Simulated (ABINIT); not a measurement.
# Ta (Im-3m): phonons and their coupling to the electrons, part 3 of 5

Wanted: the coupling constant λ of Ta (Im-3m) at ambient pressure.

ABINIT 10.8.3; DFT PBE, scalar-relativistic, plane waves, PseudoDojo norm-conserving pseudopotentials.

So far. Step 3 (Relaxation): The volume changes by +1.6 % in this run and stands +1.6 % from the first cell. Step 4 (Ground state): The cell stands at -0.57 GPa: the relaxation ran with a smoothed and higher cutoff, and the difference is a stress of the finite basis. The relaxed cell has a = 3.320 Å (conventional setting).

### Step 7. Dispersion

anaddb transforms the dynamical matrices to force constants and back along the path; points of the mesh come back as solved, but for the sum rule and, in polar crystals, the LO-TO term at Γ; the rest is interpolation.

Input file anaddb.abi:

```
ddb_filepath "all_DDB"
output_file "anaddb.abo"
outdata_prefix "anaddb"
ifcflag 1
ngqpt 4 4 4
nqshft 1
q1shft 0.0 0.0 0.0
asr 1
chneut 0
dipdip 0
dipquad 0
quadquad 0
enunit 0
eivec 0
nph1l 62
qph1l 
    0.0 0.0 0.0 1.0
    0.05 -0.05 0.05 1.0
    0.1 -0.1 0.1 1.0
    0.15 -0.15 0.15 1.0
    0.2 -0.2 0.2 1.0
    0.25 -0.25 0.25 1.0
    0.3 -0.3 0.3 1.0
    0.35 -0.35 0.35 1.0
    0.4 -0.4 0.4 1.0
    0.45 -0.45 0.45 1.0
    0.5 -0.5 0.5 1.0
    0.45 -0.45 0.5 1.0
    0.4 -0.4 0.5 1.0
    0.35 -0.35 0.5 1.0
    0.3 -0.3 0.5 1.0
    0.25 -0.25 0.5 1.0
    0.2 -0.2 0.5 1.0
    0.15 -0.15 0.5 1.0
    0.1 -0.1 0.5 1.0
    0.05 -0.05 0.5 1.0
    0.0 0.0 0.5 1.0
    0.0 0.0 0.45 1.0
    0.0 0.0 0.4 1.0
    0.0 0.0 0.35 1.0
    0.0 0.0 0.3 1.0
    0.0 0.0 0.25 1.0
    0.0 0.0 0.2 1.0
    0.0 0.0 0.15 1.0
    0.0 0.0 0.1 1.0
    0.0 0.0 0.05 1.0
    0.0 0.0 0.0 1.0
    0.025 0.025 0.025 1.0
    0.05 0.05 0.05 1.0
    0.075 0.075 0.075 1.0
    0.1 0.1 0.1 1.0
    0.125 0.125 0.125 1.0
    0.15 0.15 0.15 1.0
    0.175 0.175 0.175 1.0
    0.2 0.2 0.2 1.0
    0.225 0.225 0.225 1.0
    0.25 0.25 0.25 1.0
    0.275 0.175 0.275 1.0
    0.3 0.1 0.3 1.0
    0.325 0.025 0.325 1.0
    0.35 -0.05 0.35 1.0
    0.375 -0.125 0.375 1.0
    0.4 -0.2 0.4 1.0
    0.425 -0.275 0.425 1.0
    0.45 -0.35 0.45 1.0
    0.475 -0.425 0.475 1.0
    0.5 -0.5 0.5 1.0
    0.25 0.25 0.25 1.0
    0.225 0.225 0.275 1.0
    0.2 0.2 0.3 1.0
    0.175 0.175 0.325 1.0
    0.15 0.15 0.35 1.0
    0.125 0.125 0.375 1.0
    0.1 0.1 0.4 1.0
    0.075 0.075 0.425 1.0
    0.05 0.05 0.45 1.0
    0.025 0.025 0.475 1.0
    0.0 0.0 0.5 1.0
```

Input file mrgddb.in:

```
all_DDB
merged
8
dfpt_gammao_DDB
dfpt_qo_DS1_DDB
dfpt_qo_DS2_DDB
dfpt_qo_DS3_DDB
dfpt_qo_DS4_DDB
dfpt_qo_DS5_DDB
dfpt_qo_DS6_DDB
dfpt_qo_DS7_DDB
```

Started as:

```
mrgddb < mrgddb.in > mrgddb.log
OMP_NUM_THREADS=1 anaddb anaddb.abi > anaddb.log
```

Numbers of over 12 decimals in the logs are rounded to 6 here.

anaddb.abo, the main output file:

```text
[banners, grids, parts of the stress and lines that vanish by symmetry left out]
-outvars_anaddb: echo values of input variables ----------------------

 Flags :
[...]
Phonon wavevector (reduced coordinates) :  0.00000  0.00000  0.00000
 Phonon energies in Hartree :
[...]
Phonon frequencies in cm-1    :
-  0.000000E+00  0.000000E+00  0.000000E+00
[...]
Phonon wavevector (reduced coordinates) :  0.05000 -0.05000  0.05000
 Phonon energies in Hartree :
[...]
Phonon frequencies in cm-1    :
-  1.265160E+01  1.265160E+01  4.179532E+01
[...]
Phonon wavevector (reduced coordinates) :  0.10000 -0.10000  0.10000
 Phonon energies in Hartree :
[...]
Phonon frequencies in cm-1    :
-  2.914195E+01  2.914195E+01  8.118123E+01
[...]
Phonon wavevector (reduced coordinates) :  0.15000 -0.15000  0.15000
 Phonon energies in Hartree :
[...]
Phonon frequencies in cm-1    :
-  5.102707E+01  5.102707E+01  1.137116E+02
  Phonon wavevector (reduced coordinates) :  0.20000 -0.20000  0.20000
 Phonon energies in Hartree :
[...]
Phonon frequencies in cm-1    :
-  7.715059E+01  7.715059E+01  1.339708E+02
  Phonon wavevector (reduced coordinates) :  0.25000 -0.25000  0.25000
 Phonon energies in Hartree :
[...]
Phonon frequencies in cm-1    :
-  1.043173E+02  1.043173E+02  1.394905E+02
  Phonon wavevector (reduced coordinates) :  0.30000 -0.30000  0.30000
 Phonon energies in Hartree :
[...]
Phonon frequencies in cm-1    :
-  1.285313E+02  1.285313E+02  1.350250E+02
  Phonon wavevector (reduced coordinates) :  0.35000 -0.35000  0.35000
 Phonon energies in Hartree :
[...]
Phonon frequencies in cm-1    :
-  1.328758E+02  1.465769E+02  1.465769E+02
  Phonon wavevector (reduced coordinates) :  0.40000 -0.40000  0.40000
 Phonon energies in Hartree :
[...]
Phonon frequencies in cm-1    :
-  1.421854E+02  1.573532E+02  1.573532E+02
  Phonon wavevector (reduced coordinates) :  0.45000 -0.45000  0.45000
 Phonon energies in Hartree :
[...]
Phonon frequencies in cm-1    :
-  1.566491E+02  1.621536E+02  1.621536E+02
  Phonon wavevector (reduced coordinates) :  0.50000 -0.50000  0.50000
 Phonon energies in Hartree :
[...]
Phonon frequencies in cm-1    :
-  1.633567E+02  1.633567E+02  1.633567E+02
  Phonon wavevector (reduced coordinates) :  0.45000 -0.45000  0.50000
 Phonon energies in Hartree :
[...]
Phonon frequencies in cm-1    :
-  1.607042E+02  1.619106E+02  1.628174E+02
  Phonon wavevector (reduced coordinates) :  0.40000 -0.40000  0.50000
 Phonon energies in Hartree :
[...]
Phonon frequencies in cm-1    :
-  1.530773E+02  1.578519E+02  1.612508E+02
  Phonon wavevector (reduced coordinates) :  0.35000 -0.35000  0.50000
 Phonon energies in Hartree :
[...]
Phonon frequencies in cm-1    :
-  1.414652E+02  1.519933E+02  1.588045E+02
[...]
Phonon wavevector (reduced coordinates) :  0.17500  0.17500  0.32500
 Phonon energies in Hartree :
[...]
Phonon frequencies in cm-1    :
-  9.809392E+01  1.176419E+02  1.346834E+02
  Phonon wavevector (reduced coordinates) :  0.15000  0.15000  0.35000
 Phonon energies in Hartree :
[...]
Phonon frequencies in cm-1    :
-  9.277496E+01  1.186193E+02  1.372342E+02
  Phonon wavevector (reduced coordinates) :  0.12500  0.12500  0.37500
 Phonon energies in Hartree :
[...]
Phonon frequencies in cm-1    :
-  8.910170E+01  1.213926E+02  1.384650E+02
  Phonon wavevector (reduced coordinates) :  0.10000  0.10000  0.40000
 Phonon energies in Hartree :
[...]
Phonon frequencies in cm-1    :
-  8.712677E+01  1.258274E+02  1.386399E+02
  Phonon wavevector (reduced coordinates) :  0.07500  0.07500  0.42500
 Phonon energies in Hartree :
[...]
Phonon frequencies in cm-1    :
-  8.652425E+01  1.311150E+02  1.381320E+02
  Phonon wavevector (reduced coordinates) :  0.05000  0.05000  0.45000
 Phonon energies in Hartree :
[...]
Phonon frequencies in cm-1    :
-  8.672564E+01  1.360838E+02  1.373603E+02
  Phonon wavevector (reduced coordinates) :  0.02500  0.02500  0.47500
 Phonon energies in Hartree :
[...]
Phonon frequencies in cm-1    :
-  8.713624E+01  1.367123E+02  1.395980E+02
  Phonon wavevector (reduced coordinates) :  0.00000  0.00000  0.50000
 Phonon energies in Hartree :
[...]
Phonon frequencies in cm-1    :
-  8.732491E+01  1.364630E+02  1.408634E+02
-
```

Run time: 0.72 s. Hardware: 1 thread of AMD EPYC 9R14 (Zen 4), shared host.

Read from the output:

* lowest frequency on the path: 0 cm⁻¹

Anaddb. Phonon branches along the path, in cm⁻¹:

```tsv
point	branch 1	branch 2	branch 3
Γ	0	0	0
halfway	104	104	140
H	163	163	163
halfway	113	140	152
N	87	136	141
halfway	59	75	111
Γ	0	0	0
halfway	61	61	136
P	119	119	119
halfway	106	136	136
H	163	163	163
jump to P	119	119	119
halfway	89	121	138
N	87	136	141
```

The phonon branches as a text plot (rows in cm⁻¹):

```
    160 |         ******                                ***
    153 |          *  ****                             **
    146 |        *      * **                ***
    140 |     **  *    * ** ***                       *      ****
    133 |    *  **         ** **           *   *    ** *    *  *
    126 |       *       *      **                ***       *  *
    119 |                                 *     *     *    ***
    112 |   *            *      **             *           *
    106 |     **                                 *   *
     99 |                 *       *           *   * *       *
     92 |                  *             *         *         *
     85 |                   ****             *                ***
     78 |  * *                  ** *
     71 |                                   *
     65 |                               *  *
     58 |                        **
     51 |   *                     * *     *
     44 | *
     37 |                          *     *
     31 |  *                         * **
     24 |                           *
     17 |                              *
     10 | *                          *
      3 |*                            *
         Γ           H       N        Γ         P        H|P    N
```

All branches are real along the path.

### Step 8. Density of states

Sums over the zone need many more wavevectors than were solved, so the interpolation is sampled on a dense mesh.

Input file anaddb.abi:

```
ddb_filepath "all_DDB"
output_file "anaddb.abo"
outdata_prefix "anaddb"
ifcflag 1
ngqpt 4 4 4
nqshft 1
q1shft 0.0 0.0 0.0
asr 1
chneut 0
dipdip 0
dipquad 0
quadquad 0
prtdos 2
ng2qpt 19 19 19
dosdeltae 4.5563e-06
ntemper 11
temperinc 100.0
tempermin 0.0
```

Started as:

```
OMP_NUM_THREADS=1 anaddb anaddb.abi > anaddb.log
```

anaddb.abo, the main output file:

```text
[banners, grids, parts of the stress and lines that vanish by symmetry left out]
-outvars_anaddb: echo values of input variables ----------------------

 Flags :
     ifcflag         1
 Miscellaneous information :
         asr         1
      chneut         0
 Interatomic Force Constants Inputs :
      dipdip         0
     dipquad         0
    quadquad         0
      ifcana         0
      ifcout         0
 Description of grid 1 :
        brav         1
       ngqpt         4         4         4
      nqshft         1
      q1shft
                     0.00000000E+00  0.00000000E+00  0.00000000E+00
 Phonon DOS information :
   dosdeltae  4.55630000E-06
    dossmear  4.55633525E-06
 Description of grid 2 (Fourier interp. or BZ sampling):
      ng2qpt        19        19        19
      ngrids         4
      q2shft         0.00000000E+00  0.00000000E+00  0.00000000E+00

================================================================================

 read the DDB information and perform some checks

  ==== Info on the Cryst% object ====
 Real(R)+Recip(G) space primitive vectors, cartesian coordinates (Bohr,Bohr^-1):
 R(1)= -3.1365966  3.1365966  3.1365966  G(1)=  0.0000000  0.1594084  0.1594084
 R(2)=  3.1365966 -3.1365966  3.1365966  G(2)=  0.1594084  0.0000000  0.1594084
 R(3)=  3.1365966  3.1365966 -3.1365966  G(3)=  0.1594084  0.1594084  0.0000000
 Unit cell volume ucvol=  1.2343434E+02 bohr^3
 Angles (23,13,12)=  1.09471221E+02  1.09471221E+02  1.09471221E+02 degrees
 Time-reversal symmetry is present
 Reduced atomic positions [iatom, xred, symbol]:
    1)    0.0000000  0.0000000  0.0000000  Ta

 DDB file with 8 blocks has been read.

================================================================================

 Calculation of the interatomic forces

       Homogeneous q point set in the B.Z.
 Grid q points  :       64
  1)   0.00000000E+00  0.00000000E+00  0.00000000E+00
  2)   2.50000000E-01  0.00000000E+00  0.00000000E+00
  3)   5.00000000E-01  0.00000000E+00  0.00000000E+00
  4)  -2.50000000E-01  0.00000000E+00  0.00000000E+00
  5)   0.00000000E+00  2.50000000E-01  0.00000000E+00
  6)   2.50000000E-01  2.50000000E-01  0.00000000E+00
  7)   5.00000000E-01  2.50000000E-01  0.00000000E+00
  8)  -2.50000000E-01  2.50000000E-01  0.00000000E+00
  9)   0.00000000E+00  5.00000000E-01  0.00000000E+00
 10)   2.50000000E-01  5.00000000E-01  0.00000000E+00
 11)   5.00000000E-01  5.00000000E-01  0.00000000E+00
 12)  -2.50000000E-01  5.00000000E-01  0.00000000E+00
 13)   0.00000000E+00 -2.50000000E-01  0.00000000E+00
 14)   2.50000000E-01 -2.50000000E-01  0.00000000E+00
[...]
58)   2.50000000E-01  5.00000000E-01 -2.50000000E-01
 59)   5.00000000E-01  5.00000000E-01 -2.50000000E-01
 60)  -2.50000000E-01  5.00000000E-01 -2.50000000E-01
 61)   0.00000000E+00 -2.50000000E-01 -2.50000000E-01
 62)   2.50000000E-01 -2.50000000E-01 -2.50000000E-01
 63)   5.00000000E-01 -2.50000000E-01 -2.50000000E-01
 64)  -2.50000000E-01 -2.50000000E-01 -2.50000000E-01

 The interatomic forces have been obtained

================================================================================

 Calculation of phonon density of states

 Average speed of sound partial sums:     0.1016431985E-02 (at units)
-                                   =           2.2236 [km/s]

 Debye frequency from partial sums:     0.7957011466E-03 (Ha)
-                                 =     0.5235462040E+01 (THz)
-Debye temperature from partial sums:     0.2512625493E+03 (K)

 Average speed of sound:     0.8243132043E-03 (at units)
-                      =           1.8033 [km/s]

 Debye frequency from DOS:     0.6453033470E-03 (Ha)
-                        =     0.4245892056E+01 (THz)
-Debye temperature from DOS:     0.2037706804E+03 (K)

-
```

The job ended after 0.79 s (1 thread).

Numbers from this step:

| Property | Result |
| --- | --- |
| share of modes beyond 3i cm⁻¹ on the dense interpolated mesh | 0 |
| zero-point energy per atom | 20.72 meV |
| heat capacity at 300 K | 24.32 J/(mol atoms K) |
| vibrational entropy at 300 K | 42.13 J/(mol atoms K) |

The phonon density of states has structure finer than the step of the table below, so its rows give means over 10 cm⁻¹, whole bins alone (the curve runs from -30 to 193 cm⁻¹). Peaks (cm⁻¹: height): 87.0: 0.0551, 139.0: 0.112.

Tetrahedra. Table of phonon density of states by wavenumber; means over each step:

wavenumber (cm⁻¹), phonon density of states (1/cm⁻¹/cell) and a bar:
```
        0      0.000 
       10      0.000 
       20      0.001 #
       30      0.003 #
       40      0.004 ##
       50      0.006 ###
       60      0.009 ####
       70      0.013 #####
       80      0.023 #########
       90      0.038 ###############
      100      0.023 #########
      110      0.022 #########
      120      0.026 ##########
      130      0.034 #############
      140      0.076 ##############################
      150      0.017 #######
      160      0.005 ##
      170      0.000
```

Harmonic thermodynamic functions per atom, summed over the density of states scaled to three modes an atom; melting is ignored. Thermodynamic functions:

```tsv
T (K)	F_vib (meV/atom)	S (J/mol-atom/K)	C_V (J/mol-atom/K)
0	20.72	0	0
50	19.82	5.806	11.61
100	13.81	17.06	20.05
200	-12.52	32.4	23.57
300	-51.46	42.13	24.32
400	-98.93	49.16	24.59
500	-152.8	54.67	24.71
600	-211.9	59.18	24.79
700	-275.3	63	24.83
800	-342.3	66.32	24.85
900	-412.6	69.25	24.87
1000	-485.8	71.87	24.89
```

At 300 K the heat capacity has reached 97 % of the Dulong-Petit value.

### Step 9. Levels on a dense mesh

The coupling is a sum over pairs of states at the Fermi level and needs a much denser mesh than the density does.

Input file nscf.abi:

```
# bands on a dense mesh
iscf -2
getden_filepath "gso_DEN"
tolwfr 1.0d-16
nbdbuf 2
prtwf 1

# basis, mesh and filling
ecut 25.0
ngkpt 36 36 36
nshiftk 1
shiftk 0.0 0.0 0.0
istwfk *1
occopt 7
tsmear 0.01
nband 12
nstep 100
diemac 1000000.0
prtebands 0
prtgsr 0

# cell and atoms
acell 3*1.0 Angstrom
rprim 
    -1.659815452 1.659815452 1.659815452
    1.659815452 -1.659815452 1.659815452
    1.659815452 1.659815452 -1.659815452
ntypat 1
znucl 73
natom 1
typat 1
xred 
    0.0 0.0 0.0
pp_dirpath "./pseudo"
pseudos "Ta.upf"
```

Started as:

```
OMP_NUM_THREADS=1 mpirun -n 4 abinit nscf.abi > nscf.log
```

nscf.abo, the main output file:

```text
[banners, grids, parts of the stress and lines that vanish by symmetry left out]
- input  file    -> nscf.abi
- output file    -> nscf.abo
- root for input  files -> nscfi
[...]
Symmetries : space group Im -3 m (#229); Bravais cI (body-center cubic)
[...]
mpw =         749          nfft =       19683          nkpt =        1240
[...]
== DATASET  1 ==================================================================
[...]
cutoff_energies: {ecut:  25.0, pawecutdg:  -1.0, }
[...]
-outvars: echo values of variables after computation
            acell      1.8897261259E+00  1.8897261259E+00  1.8897261259E+00 Bohr
================================================================================
```

The job ended after 57 s (4 MPI ranks).

(Part 3 of 5 ends here.)

[Host names and launcher messages were left out of these logs when they were recorded.]

[Logs are printed without paths, hosts, clocks, repeated set-up lines and the standing remarks that a program may print on its own settings, such as how far it seeks lower states.]

[Hosts, paths, dates, database ids (printed as entryN), source tags and the programs' standing remarks are cut or masked in the printed files.]
